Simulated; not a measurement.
**Magnetic state of Gd in R-3m, not its usual structure from several starts**

Does Gd in R-3m, not its usual structure prefer parallel or opposed moments?

Calculated with an electronic-structure code; PBEsol with U = 6 eV on Gd f; plane-wave spin-polarised DFT, collinear, default PAW files, self-consistent single point.

This is not the structure that Gd takes at ambient pressure and room temperature (hexagonal, No. 194); it is a model or a phase of other conditions.

## (1) The structure

Symmetry: R-3m, No. 166, trigonal system. Conventional cell: a = 3.650 Å, b = 3.650 Å, c = 26.707 Å, α = 90.00°, β = 90.00°, γ = 120.00°. Nearest to Gd lie 12 Gd at 3.62 to 3.65 Å. Gd has 12 Gd at 3.62 to 3.67 Å nearest.

As a file:

```cif
data_structure
_symmetry_space_group_name_H-M 'R-3m:H'
_symmetry_Int_Tables_number 166
_cell_length_a 3.6497
_cell_length_b 3.6497
_cell_length_c 26.7072
_cell_angle_alpha 90.000
_cell_angle_beta 90.000
_cell_angle_gamma 120.000
_cell_volume 308.09
loop_
_atom_site_label
_atom_site_type_symbol
_atom_site_symmetry_multiplicity
_atom_site_Wyckoff_symbol
_atom_site_fract_x
_atom_site_fract_y
_atom_site_fract_z
_atom_site_occupancy
Gd1 Gd 3 a 0.00000 0.00000 0.00000 1
Gd2 Gd 6 c 0.33333 0.66667 0.88958 1
```

## (2) Start 1: ferro +++

A self-consistent run from these starting moments shows which magnetic state they lead to.

All moments start parallel, the simplest order.

input.yaml reads:

```yaml
crystal:
  lattice:
    - [1.8248561918, 1.0535812136, 8.90239077]
    - [-1.8248561918, 1.0535812136, 8.90239077]
    - [0.0, -2.1071624271, 8.90239077]
  atoms:
    - { symbol: Gd, position: [0.0, 0.0, 0.0], spin: 7.0 }
    - { symbol: Gd, position: [0.2229111, 0.2229111, 0.2229111], spin: 7.0 }
    - { symbol: Gd, position: [0.7770889, 0.7770889, 0.7770889], spin: 7.0 }
magnetization:
  spin_polarized: true
kpoints:
  mp_grid: { grid: [8, 8, 8] }
hamiltonian:
  xc: pbesol
  hubbard:
    sites: [{ species: Gd, l: f, u_eff: 6.0 }]
    projectors: ortho-atomic
scf:
  occupations: { method: fermi_dirac, width: 0.05 }
  lower_state_search: "off"
checkpoint:
  write: ground.run
  compress: false
  write_wavefunctions: false
  write_every: 100000
output:
  write_density: true
  write_potential: true
  elf: true
  volumetric_format: npy
```

Launch:

```bash
$ dft run input.yaml --threads 4 --pin off --max-ram 8192MiB --backend cpu --events-out ev --progress --plain --runs-dir out
```

Numbers of over 12 decimals in the logs are rounded to 6 here.

Log:

```text
basis.fft_grid_basis auto: the FFT boxes are laid along the combinations [[1, -1, 0], [0, 1, 0], [0, -1, 1]] of the cell's own vectors, 3.650, 9.148 and 3.650 Å long. The dense box has 25×64×25 points. Along the cell's own vectors, as sized, it would have 64×64×64, 6.55 times as many. Of the 12 symmetry operations that the crystal satisfies within crystal.symmetry.tolerance (time reversal apart; of a slab, those that [...]
Engine: dft, aarch64-unknown-linux-gnu
Pseudopotentials: kind: paw
Pseudopotential: Gd, paw, valence charge 18, recommended cutoff 420 eV (normal), Gd.paw
Functional definition: PBEsol
  exchange = pbesol_x
  correlation = pbesol_c
Crystal: 3 atoms, lattice volume = 102.696 Å³
Basis set: ecut = 420 eV, 2003 PW (Γ), FFT grids on a1−a2, a2, −a2+a3
Bands: 45, of which v1, the nominal top of the filled ones, is band 27 counted from 1 (26 counted from 0)
Symmetry: 12 space group operations
Space group: R-3m (ITA 166), of the structure as read, at distance tolerance 4.7e-5 Å
Magnetic group: BNS 166.97 (UNI 1327), of the structure as read, at distance tolerance 4.7e-5 Å
k-points: 65 of 512
Non-local potential: Gd, projectors of the file, l = 0: 3, l = 1: 2, l = 2: 2, l = 3: 3
PAW form: soft (Blöchl's): semilocal exchange-correlation on the pseudo side does not see the compensation charge
PAW frozen core: Gd, regenerated for the run's functional, and the local potential with it (the file was generated under x = pbe(κ = 0.804, μ = 0.219515), c = pbe(β = 0.066725))
PAW one-centre angular grid: Gd, 590 points (default); XC on 64 Gauss nodes
Initial density: superposition of atomic densities (chi_scale 0.1, normalization cell)
Starting moments: Σ|m| = 21 μB on 3 of 3 sites
Initial wavefunctions: pseudopotential atomic-orbital guess
Functional: x = pbesol(κ = 0.804, μ = 0.123457), c = pbesol(β = 0.046)
SCF iter   1: F=—  HF=-27676.256722 eV  |F-HF|=—  |Δ(HF+E_count)|=         —  Δρ=2.95e-1 (↑2.33e-1 ↓2.95e-1)  dr2=3.79e0  dr2_m=6.56e1  M=24.555 μB ∫|m|=24.555 μB  β_m=1.00  ethr=3.10e-3  ⟨swp⟩=5.9  Hψ=20599  notcnv=0
preconditioner: auto → Kerker (q_TF=auto, 2.451 Å⁻¹)  [metal: Δε(μ)=0.003 eV  Ē_g=13.369 eV  σ=0.050 eV  W_gap=0.02  n_scr=30 (ndim 8)  ℏωp=25.4 eV  f_vac=0.000  D(μ)=3.47/eV (n_scr^D=30)]
spin=Collinear: Kerker preconditioning applied to the charge; magnetization (m = ρ↑ − ρ↓) channel mixes plain (no charge-response kernel on spin).
SCF iter   2: F=—  HF=-27663.727341 eV  |F-HF|=—  |Δ(HF+E_count)|=    1.25e1  Δρ=4.00e-2 (↑9.43e-3 ↓4.00e-2)  dr2=1.59e0  dr2_m=4.11e-1  M=24.113 μB ∫|m|=24.113 μB  β_m=0.30  ethr=3.10e-3  ⟨swp⟩=2.6  Hψ=14373  notcnv=0  defer=154
SCF iter   3: F=—  HF=-27674.888351 eV  |F-HF|=—  |Δ(HF+E_count)|=    1.12e1  Δρ=2.00e-2 (↑1.93e-2 ↓2.00e-2)  dr2=9.06e-2  dr2_m=3.48e-1  M=24.047 μB ∫|m|=24.047 μB  β_m=0.30  ethr=2.95e-3  ⟨swp⟩=3.2  Hψ=13541  notcnv=0  defer=156
SCF iter   4: F=—  HF=-27679.336189 eV  |F-HF|=—  |Δ(HF+E_count)|=    4.45e0  Δρ=1.31e-2 (↑1.31e-2 ↓1.22e-2)  dr2=3.13e-2  dr2_m=1.45e-1  M=23.944 μB ∫|m|=23.944 μB  β_m=0.30  ethr=1.68e-4  ⟨swp⟩=3.5  Hψ=15953  notcnv=0  defer=154
SCF iter   5: F=—  HF=-27681.528836 eV  |F-HF|=—  |Δ(HF+E_count)|=    2.19e0  Δρ=1.13e-2 (↑1.13e-2 ↓7.09e-3)  dr2=8.65e-3  dr2_m=7.97e-2  M=23.858 μB ∫|m|=23.858 μB  β_m=0.30  ethr=5.79e-5  ⟨swp⟩=3.6  Hψ=14674  notcnv=0  defer=153
SCF iter   6: F=—  HF=-27682.481165 eV  |F-HF|=—  |Δ(HF+E_count)|=   9.52e-1  Δρ=8.92e-3 (↑8.92e-3 ↓5.04e-3)  dr2=1.17e-2  dr2_m=4.54e-2  M=23.797 μB ∫|m|=23.797 μB  β_m=0.30  ethr=1.60e-5  ⟨swp⟩=3.2  Hψ=13921  notcnv=0  defer=153
SCF iter   7: F=—  HF=-27682.968667 eV  |F-HF|=—  |Δ(HF+E_count)|=   4.88e-1  Δρ=5.34e-3 (↑5.34e-3 ↓3.68e-3)  dr2=2.55e-3  dr2_m=1.90e-2  M=23.736 μB ∫|m|=23.736 μB  β_m=0.30  ethr=1.60e-5  ⟨swp⟩=2.8  Hψ=12972  notcnv=0  defer=150
SCF iter   8: F=—  HF=-27683.214560 eV  |F-HF|=—  |Δ(HF+E_count)|=   2.46e-1  Δρ=3.78e-3 (↑3.78e-3 ↓2.47e-3)  dr2=1.81e-3  dr2_m=9.04e-3  M=23.689 μB ∫|m|=23.689 μB  β_m=0.30  ethr=4.71e-6  ⟨swp⟩=2.5  Hψ=11498  notcnv=0  defer=150
SCF iter   9: F=—  HF=-27683.337898 eV  |F-HF|=—  |Δ(HF+E_count)|=   1.23e-1  Δρ=2.43e-3 (↑1.52e-3 ↓2.43e-3)  dr2=1.51e-3  dr2_m=3.32e-3  M=23.645 μB ∫|m|=23.645 μB  β_m=0.30  ethr=3.35e-6  ⟨swp⟩=3.1  Hψ=12628  notcnv=0  defer=153
SCF iter  10: F=—  HF=-27683.398299 eV  |F-HF|=—  |Δ(HF+E_count)|=   6.04e-2  Δρ=1.68e-3 (↑1.68e-3 ↓1.58e-3)  dr2=7.85e-5  dr2_m=2.48e-3  M=23.616 μB ∫|m|=23.616 μB  β_m=0.30  ethr=2.80e-6  ⟨swp⟩=2.2  Hψ=10564  notcnv=0  defer=151
[...]
SCF iter  12: F=—  HF=-27683.444705 eV  |F-HF|=—  |Δ(HF+E_count)|=   1.59e-2  Δρ=1.03e-3 (↑1.03e-3 ↓9.05e-4)  dr2=5.80e-5  dr2_m=8.65e-4  M=23.566 μB ∫|m|=23.566 μB  β_m=0.30  ethr=1.31e-7  ⟨swp⟩=2.0  Hψ=9291  notcnv=0  defer=151
SCF iter  13: F=—  HF=-27683.452417 eV  |F-HF|=—  |Δ(HF+E_count)|=   7.71e-3  Δρ=7.61e-4 (↑7.61e-4 ↓6.95e-4)  dr2=2.75e-5  dr2_m=4.91e-4  M=23.547 μB ∫|m|=23.547 μB  β_m=0.30  ethr=1.07e-7  ⟨swp⟩=2.0  Hψ=10999  notcnv=0  defer=151
SCF iter  14: F=—  HF=-27683.456364 eV  |F-HF|=—  |Δ(HF+E_count)|=   3.95e-3  Δρ=5.74e-4 (↑5.74e-4 ↓5.50e-4)  dr2=1.10e-5  dr2_m=2.94e-4  M=23.532 μB ∫|m|=23.532 μB  β_m=0.30  ethr=5.09e-8  ⟨swp⟩=2.0  Hψ=10855  notcnv=0  defer=151
SCF iter  15: F=—  HF=-27683.458412 eV  |F-HF|=—  |Δ(HF+E_count)|=   2.05e-3  Δρ=4.50e-4 (↑4.50e-4 ↓4.38e-4)  dr2=2.79e-6  dr2_m=1.85e-4  M=23.518 μB ∫|m|=23.518 μB  β_m=0.30  ethr=2.05e-8  ⟨swp⟩=2.1  Hψ=10929  notcnv=0  defer=151
Mixer restart at iter 15: flushing history
spin-set hold released at iteration 15 (site moments' squared step at or under half its running peak, from the soft ceiling on): the magnetisation degrees of freedom join the quasi-Newton model from the next iteration; the mixer history was flushed
SCF iter  16: F=—  HF=-27683.459501 eV  |F-HF|=—  |Δ(HF+E_count)|=   1.09e-3  Δρ=3.68e-4 (↑3.68e-4 ↓3.61e-4)  dr2=2.29e-6  dr2_m=1.24e-4  M=23.507 μB ∫|m|=23.507 μB  β_m=0.65  ethr=5.16e-9  ⟨swp⟩=2.8  Hψ=9674  notcnv=0  defer=149
SCF iter  17: F=—  HF=-27683.460860 eV  |F-HF|=—  |Δ(HF+E_count)|=   1.36e-3  Δρ=1.45e-4 (↑1.45e-4 ↓1.41e-4)  dr2=3.73e-6  dr2_m=1.88e-5  M=23.467 μB ∫|m|=23.467 μB  β_m=0.82  ethr=4.24e-9  ⟨swp⟩=4.7  Hψ=14898  notcnv=0  defer=149
SCF iter  18: F=—  HF=-27683.460934 eV  |F-HF|=—  |Δ(HF+E_count)|=   7.40e-5  Δρ=8.34e-5 (↑8.34e-5 ↓8.19e-5)  dr2=1.67e-6  dr2_m=6.14e-6  M=23.455 μB ∫|m|=23.455 μB  β_m=0.91  ethr=4.24e-9  ⟨swp⟩=2.9  Hψ=9692  notcnv=0  defer=149
SCF iter  19: F=—  HF=-27683.460971 eV  |F-HF|=—  |Δ(HF+E_count)|=   3.73e-5  Δρ=3.29e-5 (↑3.29e-5 ↓2.96e-5)  dr2=9.72e-7  dr2_m=7.10e-7  M=23.443 μB ∫|m|=23.443 μB  β_m=0.81  ethr=3.09e-9  ⟨swp⟩=3.0  Hψ=9842  notcnv=0  defer=149
SCF iter  20: F=-27683.460975 eV  HF=-27683.460975 eV  |F-HF|=3.06e-7  |Δ(HF+E_count)|=   3.12e-6  Δρ=1.07e-5 (↑1.05e-5 ↓1.07e-5)  dr2=4.14e-8  dr2_m=9.88e-8  M=23.439 μB ∫|m|=23.439 μB  ethr=1.85e-10  ⟨swp⟩=7.6  Hψ=28487  notcnv=0
SCF 1 converged in 20 iterations: F = -27683.460975 eV  dr2 = 4.14e-8
  greatest PAW one-centre occupation: 0.999 electrons in one spin orbital (limit 2), on the Gd atom at site 2 (counted from 0), in its partial waves of l = 0
SCF converged after 20 iterations
Magnetization: 23.4390 μB (38.7195 up, 15.2805 down)
Absolute magnetization: 23.4390 μB (∫|ρ↑−ρ↓|, with the PAW one-centre terms)
Spin contamination: 0.0166 ħ² per cell (⟨S²⟩ above its minimum at these occupations)
Per-site moments (μB) at R_I (Å): [(7.510069, 1.495113), (7.498280, 1.495113), (7.498280, 1.495113)]
Free energy (F): -27683.460975 eV
Harris-Foulkes:  -27683.460975 eV  (|F-HF|=3.06e-7)
Internal energy: -27683.426166 eV  (E = F + TS)
E sigma→0 (E₀):  -27683.443571 eV
Entropy (-TS):   -0.034809 eV (-11.603 meV/atom)
Fermi energy:    11.726050 eV
--- Per-component energies (eV) ---
  E_band       = -210.239019
  E_kinetic    = 1212.288242
  E_local      = -6459.386234  (includes V_loc(G=0)·N_el)
  E_nonlocal   = 864.621229
  E_hartree    = 2651.700467
  E_xc         = -694.877447
  E_vxc        = -756.995943  (∫ρ·V_xc dr)
  E_hubbard    = 0.106591  (on-site DFT+U / exact-exchange correction)
  E_vhub       = -62.766436  (the Hubbard potential's part of the band-sum identity)
  E_paw        = -19035.432048  (= ΣΔE_a)
  E_vpaw       = -311.403283  (= ΣTr[D̂ρ^β])
  E_aug_tail   = 0.000000  (compensation charges beyond the density's cutoff)
  E_ewald      = -6224.430479
  E_core_change = 1.983512  (= ΣΔE_core)
  E_smearing   = -0.034809  (= −TS)
  E_closure    = -0.000000  (closes the sum)
  Σ components = -27683.460975   (vs F -27683.460975, Δ=0.00e0)
--- Band table (eV; the first three rows and the last of 130) ---
  k-point 0 ↑: bands = [... 23 lower, 3.3505, 3.3505, 3.3563, 3.3901, 3.3919, 3.3974, 3.3974, 3.4070, ... 14 higher]
  k-point 1 ↑: bands = [... 23 lower, 3.3455, 3.3497, 3.3615, 3.3768, 3.3772, 3.3925, 3.3977, 3.3988, ... 14 higher]
  k-point 2 ↑: bands = [... 23 lower, 3.3464, 3.3539, 3.3627, 3.3629, 3.3695, 3.3811, 3.3869, 3.3919, ... 14 higher]
  k-point 64 ↓: bands = [... 23 lower, 14.2010, 14.4155, 14.4501, 14.5301, 14.5301, 14.5365, 14.5367, 14.5367, ... 14 higher]
Occupation matrices written to <dir>
```

It took 36 s on 4 threads of Arm Neoverse N1, shared host; peak memory 0.78 GiB.

Reading the cycles: dr2 is the Hartree energy of the density residual (eV), the measure of convergence; HF is the Harris–Foulkes estimate of the energy, which meets the free energy F at convergence.

Site moment by atom:

| atom | site moment (μB) |
| --- | --- |
| Gd1 | 7.51 |
| Gd2 | 7.50 |
| Gd3 | 7.50 |

The run ends ferromagnetic, with moments up to 7.51 μB.

Spin density in the ac plane of the conventional cell at fractional y = 0.000, with atoms of Gd within 0.2 Å of it.

Ten even steps from '0' (0.01 × 1e0 e/Å³) to '9' (9.52 × 1e0 e/Å³), each cell a mean:
```
42000000000013
00000000000000
00000000000000
00000000000000
11000000000001
95100000000037
00000000000000
00000000000000
00000000000000
00000000000000
00000000000000
00000000000000
00000000000000
00000000000000
00000000000000
00000000000000
00000000000000
00000000000000
96100000000037
00000000000000
00000000000000
00000000000000
00000000000000
64100000000025
```
Columns run along a (3.6 Å), rows up along c (26.7 Å), edges of the conventional cell, whose origin can differ from the input's. Atoms in or near the plane, at fractional coordinates: Gd at (0.00, 0.00), Gd at (0.00, 0.22), Gd at (0.00, 0.78).

Valence density in the ac plane of the conventional cell at fractional y = 0.000, with atoms of Gd within 0.2 Å of it. It is the smooth field of the valence electrons, not physical close to the nuclei.

Ten steps, logarithmic in the rise over the least value, from '0' (0 e/Å³) to '9' (10 e/Å³), each cell a mean:
```
88642000013578
00000000000000
00001233221000
00000011100000
76531000002456
99753100013689
32110000000122
00001222211000
00001122210000
00000000000000
00001233221000
00000011100000
00000111110000
00001223221000
00000000000000
00001222211000
00001122210000
44210000001234
99753100014689
55421000001345
00000111110000
00001223221000
11000000000011
98752100013578
```
Columns run along a (3.6 Å), rows up along c (26.7 Å), edges of the conventional cell, whose origin can differ from the input's. Atoms in or near the plane, at fractional coordinates: Gd at (0.00, 0.00), Gd at (0.00, 0.22), Gd at (0.00, 0.78).

ELF in the ac plane of the conventional cell at fractional y = 0.000, with atoms of Gd within 0.2 Å of it. It is the smooth field of the valence electrons, not physical close to the nuclei.

Ten even steps from '_' (0.13) to '@' (0.79), each cell a mean:
```
####**==..__::::..__::++####
----::..................::--
##++::____..::--::____..==**
====::................::--==
****++::....::--::__..--++**
**%%@@##::__....____==%%@@%%
----::......::::::......::--
**==::..__....::..____..--++
++==::..__........____..--++
##**++--..________..::--++##
--::______..::--::..____..::
****==::..________....--++**
**++--::..__________..::==++
--::..____..::::::______..::
####++--..________..::==**##
++==::____..::::..____..--==
**++--..____......____..--++
==--::......::--::....::--==
**%%@@##::____..____==%%@@%%
++==--::....::--::....::==++
++==--..____......__..::--++
##**--____..::--::..__..==**
--::::......::::........::--
**%%%%++::__..::..__--**%%##
```
Columns run along a (3.6 Å), rows up along c (26.7 Å), edges of the conventional cell, whose origin can differ from the input's. Atoms in or near the plane, at fractional coordinates: Gd at (0.00, 0.00), Gd at (0.00, 0.22), Gd at (0.00, 0.78).

## (3) Start 2: ferri +−−

Opposed moments come next; the k mesh has the same density, so that energies compare.

input.yaml, the sections that differ from step 2:

```yaml
crystal:
  lattice:
    - [1.8248561918, 1.0535812136, 8.90239077]
    - [-1.8248561918, 1.0535812136, 8.90239077]
    - [0.0, -2.1071624271, 8.90239077]
  atoms:
    - { symbol: Gd, position: [0.0, 0.0, 0.0], spin: 7.0 }
    - { symbol: Gd, position: [0.2229111, 0.2229111, 0.2229111], spin: -7.0 }
    - { symbol: Gd, position: [0.7770889, 0.7770889, 0.7770889], spin: -7.0 }
# magnetization, kpoints, hamiltonian, scf, checkpoint: as in step 2
# output: removed
```

Log:

```text
[...]
Crystal: 3 atoms, lattice volume = 102.696 Å³
Basis set: ecut = 420 eV, 2003 PW (Γ), FFT grids on a1−a3, a2−a3, a3
Bands: 45, of which v1, the nominal top of the filled ones, is band 27 counted from 1 (26 counted from 0)
Symmetry: 12 space group operations
[...]
k-points: 65 of 512
[...]
Starting moments: Σ|m| = 21 μB on 3 of 3 sites
[...]
SCF iter   1: F=—  HF=-27676.379153 eV  |F-HF|=—  |Δ(HF+E_count)|=         —  Δρ=2.76e-1 (↑2.76e-1 ↓2.56e-1)  dr2=4.00e0  dr2_m=6.57e1  M=-8.065 μB ∫|m|=23.841 μB  β_m=1.00  ethr=3.10e-3  ⟨swp⟩=5.9  Hψ=20834  notcnv=0  defer=20
[...]
SCF iter  15: F=—  HF=-27683.454182 eV  |F-HF|=—  |Δ(HF+E_count)|=   1.96e-3  Δρ=3.79e-4 (↑3.79e-4 ↓3.76e-4)  dr2=1.36e-6  dr2_m=1.34e-4  M=-7.750 μB ∫|m|=23.016 μB  β_m=0.30  ethr=3.79e-8  ⟨swp⟩=2.0  Hψ=8675  notcnv=0  defer=982
[...]
spin-set hold released at iteration 15 (site moments contracting): the magnetisation degrees of freedom join the quasi-Newton model from the next iteration; the mixer history was flushed
SCF iter  16: F=—  HF=-27683.455213 eV  |F-HF|=—  |Δ(HF+E_count)|=   1.03e-3  Δρ=3.05e-4 (↑3.05e-4 ↓2.96e-4)  dr2=4.86e-6  dr2_m=8.50e-5  M=-7.748 μB ∫|m|=23.008 μB  β_m=0.65  ethr=2.51e-9  ⟨swp⟩=3.2  Hψ=11513  notcnv=0  defer=982
[...]
SCF iter  21: F=-27683.456457 eV  HF=-27683.456457 eV  |F-HF|=7.71e-10  |Δ(HF+E_count)|=   2.03e-7  Δρ=1.23e-6 (↑1.01e-6 ↓1.23e-6)  dr2=4.05e-9  dr2_m=6.13e-10  M=-7.742 μB ∫|m|=22.963 μB  ethr=1.60e-10  ⟨swp⟩=1.1  Hψ=14569  notcnv=0
SCF 1 converged in 21 iterations: F = -27683.456457 eV  dr2 = 4.05e-9
[...]
SCF converged after 21 iterations
an eigenvalue changed by more than its tolerance at an iteration that met the thresholds in force, so the SCF went on 1 time: the last check found none over its tolerance
Magnetization: -7.7418 μB (23.1291 up, 30.8709 down)
Absolute magnetization: 22.9634 μB (∫|ρ↑−ρ↓|, with the PAW one-centre terms)
[...]
Per-site moments (μB) at R_I (Å): [(7.401551, 1.495113), (-7.428104, 1.495113), (-7.428104, 1.495113)]
Free energy (F): -27683.456457 eV
[...]
Internal energy: -27683.424332 eV  (E = F + TS)
E sigma→0 (E₀):  -27683.440395 eV
Entropy (-TS):   -0.032125 eV (-10.708 meV/atom)
Fermi energy:    11.743390 eV
[...]
Occupation matrices written to <dir>
```

Elapsed: 37 s, on 4 threads; peak memory 0.82 GiB.

Site moment by atom:

| atom | site moment (μB) |
| --- | --- |
| Gd1 | 7.40 |
| Gd2 | -7.43 |
| Gd3 | -7.43 |

The run ends ferrimagnetic, with moments up to 7.43 μB, 1.51 meV an atom above the first run in free energy.

## (4) Run 3 (antiferro q=(1/2,1/2,1/2) +−+−+−)

Wavevectors q are in fractions of the reciprocal vectors of the first cell as typed.

The cell is doubled to 6 atoms to hold this order.

input.yaml, the sections that differ from step 3:

```yaml
crystal:
  lattice:
    - [3.6497123836, 2.1071624272, 17.80478154]
    - [0.0, 2.1071624272, 17.80478154]
    - [1.8248561918, -1.0535812135, 17.80478154]
  atoms:
    - { symbol: Gd, position: [0.0, 0.0, 0.0], spin: 7.0 }
    - { symbol: Gd, position: [0.5, 0.0, 0.0], spin: -7.0 }
    - { symbol: Gd, position: [0.88854445, 0.2229111, 0.2229111], spin: 7.0 }
    - { symbol: Gd, position: [0.38854445, 0.2229111, 0.2229111], spin: -7.0 }
    - { symbol: Gd, position: [0.61145555, 0.7770889, 0.7770889], spin: 7.0 }
    - { symbol: Gd, position: [0.11145555, 0.7770889, 0.7770889], spin: -7.0 }
kpoints:
  mp_grid: { grid: [4, 8, 8] }
# magnetization, hamiltonian, scf, checkpoint: as in step 3
```

Log:

```text
[...]
Crystal: 6 atoms, lattice volume = 205.392 Å³
Basis set: ecut = 420 eV, 3965 PW (Γ), FFT grids on a1−a3, a2−a3, a3
Bands: 90, of which v1, the nominal top of the filled ones, is band 54 counted from 1 (53 counted from 0)
Symmetry: 6 space group operations
[...]
k-points: 35 of 256 (time reversal used)
[...]
Per-site moments (μB) at R_I (Å): [(7.388111, 1.495113), (-7.388111, 1.495113), (7.487520, 1.495113), (-7.487521, 1.495113), (7.487925, 1.495113), (-7.487925, 1.495113)]
Free energy (F): -55366.952790 eV
[...]
Internal energy: -55366.881364 eV  (E = F + TS)
E sigma→0 (E₀):  -55366.917077 eV
Entropy (-TS):   -0.071426 eV (-11.904 meV/atom)
Fermi energy:    11.718614 eV
[...]
Occupation matrices written to <dir>
[key lines of the parts left out:]
SCF converged after 21 iterations
Magnetization: -0.0000 μB (54.0000 up, 54.0000 down)
```

Elapsed: 1.9 min, on 4 threads; peak memory 1.5 GiB; 7.4 min of CPU time.

Site moment by atom:

| atom | site moment (μB) |
| --- | --- |
| Gd1 | 7.39 |
| Gd2 | -7.39 |
| Gd3 | 7.49 |
| Gd4 | -7.49 |
| Gd5 | 7.49 |
| Gd6 | -7.49 |

The run ends antiferromagnetic, with moments up to 7.49 μB, 5.14 meV an atom below the first run in free energy.

(Part 1 of 2 ends here.)

[Logs and program files are shortened in this print: banners, set-up blocks, solver, clock and traceback lines can be left out without a mark of their own.]

[Logs are printed without paths, hosts, clocks, repeated set-up lines and the standing remarks that a program may print on its own settings, such as how far it seeks lower states.]

[Hosts, paths, dates, database ids (printed as entryN), source tags and the programs' standing remarks are cut or masked in the printed files.]

[Where a cell is said to come from a database of computed structures, the database is the Materials Project.]
